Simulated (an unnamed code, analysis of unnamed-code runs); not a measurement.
# V_O (site 2) in Li3VO4 (Pmn2_1): configuration coordinates and capture (+1/0), part 2 of 2

Aim: the energy curves of two charge states of V_O (site 2) in Li3VO4 (Pmn2_1) along the line between their structures, and what follows for transitions and capture. Model: a cell of 256 host atoms with 1 O taken out, both states relaxed beforehand.

unnamed code; plane-wave PAW DFT, LDA; two charge states of a defect supercell on the line between their minima, with what follows for optical transitions and capture.

So far. Step 3 (The two energy curves): On a common scale the upper curve is charge +1 with an electron at the conduction bottom, so its minimum is set 1.42 eV (gap less level) over that of charge 0. Step 4 (Configuration-coordinate diagram): ΔQ = 2.226 amu½ Å, ΔR = 0.718 Å, so the mode's mass is 9.6 amu. Point groups read at 0.1 Å tolerance: m (lower state), m (upper state).

## Step 7: The coupling

Level of this step: overlap-orbitals on LDA norm-conserving exports: electron-phonon coupling along the configuration coordinate (unnamed code).

The slope of the matrix element between the defect level and the band-edge states, along the line, is the coupling that drives capture.

Contents of cc1.yaml:

```yaml
reference: cc1.nc0.orbitals
displaced: [cc1.nc1.orbitals, cc1.nc2.orbitals, cc1.nc3.orbitals, cc1.nc4.orbitals]
states: [v8, c8]
```

Launch:

```sh
dft overlap-orbitals cc1.yaml
```

Output:

```text
5 exports of 60 bands, 1 k-points, 1 spin channels
  cc1.nc1.orbitals: displacement 0.0480 Å, of one atom 0.0300 Å at most, of the centre of mass 0.0000 Å (removed); Q -0.14882 amu^1/2 Å
[...]
electron–phonon couplings W at the reference, in eV/(amu^1/2 Å), by a polynomial of degree 3 in Q (geometries fitted: 4); the fit error is an estimate, the difference from a quadratic fit; collinearity error 1.6e-7
k-point 0 (0.0000, 0.0000, 0.0000)
  state  energy (eV)  occupation  completeness       dE/dQ
  v8          3.0908      2.0000      0.999804    -0.01514
  v7          3.1051      2.0000      0.994421     0.07156
  v6          3.1565      2.0000      0.999680    -0.01512
  v5          3.1642      2.0000      0.999340    -0.00040
  v4          3.1645      2.0000      0.999775    -0.01517
  v3          3.1719      2.0000      0.999187     0.00301
  v2          3.2148      2.0000      0.999860    -0.01378
  v1          6.2670      2.0000      0.999826     0.46863
  c1          7.3688      0.0000      0.999286     0.00639
  c2          7.3726      0.0000      0.999186     0.01155
  c3          7.3951      0.0000      0.999503    -0.00567
  c4          7.3993      0.0000      0.999447    -0.00477
  c5          7.4060      0.0000      0.998226     0.02881
  c6          7.4095      0.0000      0.999518    -0.00695
  c7          7.4135      0.0000      0.999217    -0.01487
  c8          7.4233      0.0000      0.998503    -0.00271
  pair         difference (eV)         |W| |W corrected|   fit error   |W| (eV per Å of the norm)  derivative coupling of corrected W (1/(amu^1/2 Å))
  v7 v3                 0.0668    0.039748      0.039750    0.000577                     0.123244             0.595423
[...]
v1 c2                 1.1056    0.032671      0.032604    0.000044                     0.101301             0.029489
  c2 c4                 0.0267    0.022470      0.022471    0.000001                     0.069671             0.841904
[...]
largest fit error between levels: 0.000577 eV/(amu^1/2 Å)
written to cc1.orbital_overlaps
```

Wall time 0.85 s (12 threads of Arm Neoverse V2, shared host).

W = d⟨defect|H|band⟩/dQ in eV amu⁻½ Å⁻¹, root mean square over the states named: the first spread-out states under and over the defect level, with partners within 0.06 eV, five at most; they need not be the host's band edges:

```csv
carrier,spin,defect level,edge states,|W|,|W| with the projectors' correction,fit error,slope of the defect level (same unit)
hole,both,v1,v2 v3 v4 v5 v6,0.00297,0.00288,5.5e-7,0.469
electron,both,v1,c1 c2 c3 c5,0.0173,0.0173,2.4e-5,0.469
```

The largest couplings of the defect level to single states of the window: c2 (+1.11 eV) 0.033, c4 (+1.13 eV) 0.016, c5 (+1.14 eV) 0.012, c7 (+1.15 eV) 0.0082, v4 (-3.10 eV) 0.0064.

## Step 8: Masses of the carriers

A charged centre draws or repels the carrier, by a factor that depends on its mass.

Contents of masses/input.yaml:

```yaml
crystal:
  lattice:
    - [6.1884975682, 0.0, 0.0]
    - [0.0, 5.3281037854, 0.0]
    - [0.0, 0.0, 4.8145771048]
  atoms:
    - { symbol: Li, position: [0.2474249587, 0.6671770505, 0.0108649584] }
    - { symbol: Li, position: [0.2525750413, 0.3328229495, 0.5108649584] }
    - { symbol: Li, position: [0.7474249587, 0.3328229495, 0.5108649584] }
    - { symbol: Li, position: [0.7525750413, 0.6671770505, 0.0108649584] }
    - { symbol: Li, position: [0.5, 0.1693582874, 0.0112902956] }
    - { symbol: Li, position: [0.0, 0.8306417126, 0.5112902956] }
    - { symbol: V, position: [0.0, 0.168932656, 0.0014975186] }
    - { symbol: V, position: [0.5, 0.831067344, 0.5014975186] }
    - { symbol: O, position: [0.2270664547, 0.3207498953, 0.1112662307] }
    - { symbol: O, position: [0.0, 0.1712201907, 0.6487196309] }
    - { symbol: O, position: [0.7729335453, 0.3207498953, 0.1112662307] }
    - { symbol: O, position: [0.2729335453, 0.6792501047, 0.6112662307] }
    - { symbol: O, position: [0.7270664547, 0.6792501047, 0.6112662307] }
    - { symbol: O, position: [0.5, 0.1352886477, 0.6100261764] }
    - { symbol: O, position: [0.0, 0.8647113523, 0.1100261764] }
    - { symbol: O, position: [0.5, 0.8287798093, 0.1487196309] }
basis:
  ecutwfc: 420
  xc_grid: 2
hamiltonian:
  xc: lda
kpoints:
  mp_grid: { grid: [5, 5, 6] }
scf:
  occupations: { method: fixed }
  n_extra_bands: 6
  self_checks: high
output:
  eigenstates:
    kpoints:
      - [0.0, 0.5, 0.0]
      - [0.0295479, 0.5, 0.0]
      - [-0.0295479, 0.5, 0.0]
      - [0.0, 0.52543982, 0.0]
      - [0.0, 0.47456018, 0.0]
      - [0.0, 0.5, 0.02298791]
      - [0.0, 0.5, -0.02298791]
      - [-0.5, -0.09375, 0.40625]
      - [-0.4704521, -0.09375, 0.40625]
      - [-0.5295479, -0.09375, 0.40625]
      - [-0.5, -0.06831018, 0.40625]
      - [-0.5, -0.11918982, 0.40625]
      - [-0.5, -0.09375, 0.42923791]
      - [-0.5, -0.09375, 0.38326209]
checkpoint:
  read: "../edges.run"
```

Launch:

```sh
dft run input.yaml --threads 12 --pin off --max-ram 56524MiB --backend cuda --events-out ev --progress --plain --runs-dir out
```

Output:

```text
[...]
Crystal: 16 atoms, lattice volume = 158.751 Å³
Basis set: ecut = 420 eV, 3069 PW (Γ), exchange–correlation on 90×72×72 points (8 copies of the dense FFT grid, shifted against one another)
Bands: 52, of which v1, the nominal top of the filled ones, is band 46 counted from 1 (45 counted from 0)
[...]
k-points: 36 of 150 (time reversal used)
[...]
SCF iter   1: F=—  HF=-11391.483850 eV  |F-HF|=—  |Δ(HF+E_count)|=         —  Δρ=4.79e-6  dr2=4.99e-8  ethr=1.71e-10  ⟨swp⟩=3.0  Hψ=5095  notcnv=0
[...]
SCF iter   2: F=-11391.483850 eV  HF=-11391.483850 eV  |F-HF|=2.20e-8  |Δ(HF+E_count)|=  1.60e-10  Δρ=4.23e-6  dr2=3.42e-8  ethr=5.43e-11  ⟨swp⟩=2.6  Hψ=3726  notcnv=0
SCF 1 converged in 2 iterations: F = -11391.483850 eV  dr2 = 3.42e-8
[...]
SCF converged after 2 iterations
Free energy (F): -11391.483850 eV
[...]
Fermi energy:    3.275623 eV
[...]
--- Band table (eV; the first three rows and the last of 36) ---
[...]
```

It took 2.3 s on 1 × NVIDIA GB200 with 12 threads; peak memory 1.2 GiB; 3.6 s of CPU time.

Second differences of the edge levels at 0.03 Å⁻¹, averaged as inverse masses over directions and degenerate bands, give 7.74 mₑ for electrons and 2.68 mₑ for holes (no spin–orbit coupling). They enter the Sommerfeld factor and the thermal velocity alone.

## Step 9: Capture of an electron, charge +1 to 0

The curves, the energy released (gap less level) and the coupling give the rate of capture by emission of many phonons. The lines are broadened by 0.8 of the final state's quantum from a parabola through all points (the command fits its own curves, starred points included); the degeneracy counts equivalent final structures from the two point groups.

Contents of cc1.electron.yaml:

```yaml
curves:
  runs:
    initial: [cc1.qp1_M1.lm0.5.run, cc1.qp1_M1.lm0.25.run, cc1.qp1_M1.l0.run, cc1.qp1_M1.l0.25.run, cc1.qp1_M1.l0.5.run, cc1.qp1_M1.l0.75.run, cc1.qp1_M1.l1.run, cc1.qp1_M1.l1.25.run, cc1.qp1_M1.l1.5.run]
    final: [cc1.q0.lm0.5.run, cc1.q0.lm0.25.run, cc1.q0.l0.run, cc1.q0.l0.25.run, cc1.q0.l0.5.run, cc1.q0.l0.75.run, cc1.q0.l1.run, cc1.q0.l1.25.run, cc1.q0.l1.5.run]
energy_released: "1.418 eV"
coupling: 0.0173
coupling_at: final
degeneracy: 1
carrier:
  effective_mass: 7.745
  charge_ratio: -1
  epsilon: 6.41
temperatures: [100, 150, 300, 350, 400, 500]
broadening: "22.2 meV"
```

Launch:

```sh
dft capture-carriers cc1.electron.yaml
```

Output:

```text
initial          Q = 2.1716 u^1/2 Å, phonon energy 0.03255 eV, fitted to 0.00827 eV r.m.s.
final            Q = 0.0456 u^1/2 Å, phonon energy 0.02776 eV, fitted to 0.01512 eV r.m.s.
crossing         Q = 6.0547 u^1/2 Å, 1.9106 eV over the initial minimum, past the computed points
off the line     0.0000 u^1/2 Å at the most
volume           2540.01 Å^3
   T (K)   rate (1/s)   Sommerfeld   C (cm^3/s)     σ (cm^2)
   100.0    1.5552e-1     1.2231e2   4.8314e-20   1.9940e-26
   150.0    5.7953e-1     9.9866e1   1.4700e-19   4.9538e-26
   300.0     9.2301e1     7.0616e1   1.6556e-17   3.9449e-24
   350.0     4.2888e2     6.5377e1   7.1219e-17   1.5711e-23
   400.0     1.7512e3     6.1155e1   2.7202e-16   5.6133e-23
   500.0     2.0347e4     5.4699e1   2.8269e-15   5.2177e-22
note: cc1.qp1_M1.lm0.5.run: stability_check_not_made
note: cc1.qp1_M1.lm0.25.run: stability_check_not_made
note: cc1.qp1_M1.l0.run: stability_check_not_made
note: cc1.qp1_M1.l0.25.run: stability_check_not_made
note: cc1.qp1_M1.l0.5.run: stability_check_not_made
note: cc1.qp1_M1.l0.75.run: stability_check_not_made
note: cc1.qp1_M1.l1.run: stability_check_not_made
note: cc1.qp1_M1.l1.25.run: stability_check_not_made
note: cc1.qp1_M1.l1.5.run: stability_check_not_made
note: cc1.q0.l0.run: the other state has another charge; in a polar crystal, type polar_host for the relaxation beyond the cell
```

Elapsed: 0.51 s, on 12 threads.

The same call with one choice changed, at 300 K:

| change | C (cm³/s) | ratio to the first |
| --- | --- | --- |
| none | 1.66e-17 | 1 |
| curves fitted to degree 4 | 4.20e-19 | 0.025 |
| a broadening of 0.1 phonon quanta (wrong on purpose) | 7.54e-18 | 0.46 |
| a broadening of 1.2 phonon quanta | 4.21e-17 | 2.5 |
| the coupling taken at the initial minimum (wrong on purpose) | 6.44e-18 | 0.39 |

The fitted parabolas miss points or take in starred ones, and a rate that needs many phonons depends steeply on them.

## Step 10: Capture of a hole, charge 0 to +1

The curves, the energy released (the level) and the coupling give the rate of capture by emission of many phonons. The lines are broadened by 0.8 of the final state's quantum from a parabola through all points (the command fits its own curves, starred points included); the degeneracy counts equivalent final structures from the two point groups.

Contents of cc1.hole.yaml:

```yaml
curves:
  runs:
    initial: [cc1.q0.lm0.5.run, cc1.q0.lm0.25.run, cc1.q0.l0.run, cc1.q0.l0.25.run, cc1.q0.l0.5.run, cc1.q0.l0.75.run, cc1.q0.l1.run, cc1.q0.l1.25.run, cc1.q0.l1.5.run]
    final: [cc1.qp1_M1.lm0.5.run, cc1.qp1_M1.lm0.25.run, cc1.qp1_M1.l0.run, cc1.qp1_M1.l0.25.run, cc1.qp1_M1.l0.5.run, cc1.qp1_M1.l0.75.run, cc1.qp1_M1.l1.run, cc1.qp1_M1.l1.25.run, cc1.qp1_M1.l1.5.run]
energy_released: "2.685 eV"
coupling: 0.00288
coupling_at: initial
degeneracy: 1
carrier:
  effective_mass: 2.683
  charge_ratio: 0
  epsilon: 6.41
temperatures: [77, 100, 150, 200, 300, 700]
broadening: "25.5 meV"
```

Launch:

```sh
dft capture-carriers cc1.hole.yaml
```

Output:

```text
initial          Q = 2.1807 u^1/2 Å, phonon energy 0.02776 eV, fitted to 0.01512 eV r.m.s.
final            Q = 0.0547 u^1/2 Å, phonon energy 0.03255 eV, fitted to 0.00827 eV r.m.s.
[...]
off the line     0.0000 u^1/2 Å at the most
volume           2540.01 Å^3
   T (K)   rate (1/s)   Sommerfeld   C (cm^3/s)     σ (cm^2)
    77.0    3.6333e-9     1.0000e0   9.2286e-30   2.5547e-36
   100.0    1.3187e-8     1.0000e0   3.3496e-29   8.1367e-36
   150.0    7.4979e-7     1.0000e0   1.9045e-27   3.7773e-34
   200.0    5.9943e-5     1.0000e0   1.5226e-25   2.6152e-32
   300.0    1.0370e-1     1.0000e0   2.6339e-22   3.6940e-29
   700.0     1.7213e5     1.0000e0   4.3720e-16   4.0141e-23
note: cc1.qp1_M1.lm0.5.run: stability_check_not_made
note: cc1.qp1_M1.lm0.25.run: stability_check_not_made
note: cc1.qp1_M1.l0.run: stability_check_not_made
note: cc1.qp1_M1.l0.25.run: stability_check_not_made
note: cc1.qp1_M1.l0.5.run: stability_check_not_made
note: cc1.qp1_M1.l0.75.run: stability_check_not_made
note: cc1.qp1_M1.l1.run: stability_check_not_made
note: cc1.qp1_M1.l1.25.run: stability_check_not_made
note: cc1.qp1_M1.l1.5.run: stability_check_not_made
note: cc1.qp1_M1.l1.run: the other state has another charge; in a polar crystal, type polar_host for the relaxation beyond the cell
```

It took 0.52 s on 12 threads.

The same call with one choice changed, at 300 K:

```csv
change,C (cm³/s),ratio to the first
none,2.63e-22,1
curves fitted to degree 4,4.46e-29,1.7e-7
the coupling taken at the final minimum (wrong on purpose),7.24e-22,2.7
"3.285 eV released, off the level's value on purpose (wrong on purpose)",1.56e-28,5.9e-7
a broadening of 0.5 phonon quanta,2.39e-22,0.91
```

The fitted parabolas miss points or take in starred ones, and a rate that needs many phonons depends steeply on them.

## Step 11: What came out

* level (plus 1/0) above the valence top: 2.69 eV
* ΔQ: 2.23 amu½ Å
* relaxation energy of charge plus 1: 0.58 eV
* relaxation energy of charge 0: 0.47 eV
* effective phonon of charge 0: 28 meV
* Huang–Rhys factor of charge 0: 17.1
* vertical level, plus 1 to 0: 3.37 eV above the valence top
* vertical level, 0 to plus 1: 1.88 eV above the valence top
* coupling to the filled band states v2 v3 v4 v5 v6: 0.0029 eV amu⁻½ Å⁻¹
* coupling to the empty band states c1 c2 c3 c5: 0.017 eV amu⁻½ Å⁻¹

A change of charge +1/0 moves the atoms by ΔQ = 2.23 amu½ Å and the cell's lattice takes up 0.58 eV (charge +1) and 0.47 eV (charge 0). From the lower to the upper state's minimum the largest moves are about 0.45 Å, by Li105, 2.1 Å from the defect's centre. From the cell's curves alone, an electron falling from the conduction bottom emits at 0.94 eV, and lifting it back takes 2.00 eV. For 0 to +1, the corrected one-particle levels (3.01 and 0.75 eV) miss the vertical level from total energies (1.88 eV) by up to 1.13 eV; LDA's curvature in the occupation and the error of the finite-size corrections both go into that miss. With the corrections the emission is 0.73 eV, not 0.94: the difference comes from what the ions beyond the cell would take up later and the corrections and alignments at the two structures. The electron coefficient changes by a factor of 0.025 with curves fitted to degree 4 and 2.5 with a broadening of 1.2 phonon quanta. The command's parabolas miss the computed points by half a phonon quantum or more, or take in starred points, so crossing and rate of the electron are rough. Capture of an electron releases 1.42 eV, and the run prints C = 1.7e-17 cm³/s at 300 K. It leaves out the ions beyond the cell, which in this polar host take up energy too and can raise a small rate by many orders of magnitude, so no verdict rests on it. Along this line the defect level barely couples to the filled band states taken, so the printed hole coefficient (2.6e-22 cm³/s at 300 K) isn't taken as a result: other states of the band, or modes off this line, can couple more. One coordinate stands for all modes. Where the curves cross high up or not at all, a rate falls steeply with the energy released, so the functional's gap error can move it by orders of magnitude. Ions beyond the cell can't answer the change of charge, so relaxation energies and S on the line, which come from uncorrected cell energies, are too small in ionic hosts, in small cells by a factor that can pass two. The runs told in this session's steps took 2.2 min of wall time together, on 12 threads and a GPU. What this leaves open: LDA makes the gap too small and tends to spread out bound carriers.

[Logs are printed without paths, hosts, clocks, repeated set-up lines and the standing remarks that a program may print on its own settings, such as how far it seeks lower states.]

[Hosts, paths, dates, database ids (printed as entryN), source tags and the programs' standing remarks are cut or masked in the printed files.]

[For some hosts the program warned that the k-mesh of the response run may be too coarse for force constants and the static dielectric constant; such warnings are not shown here.]
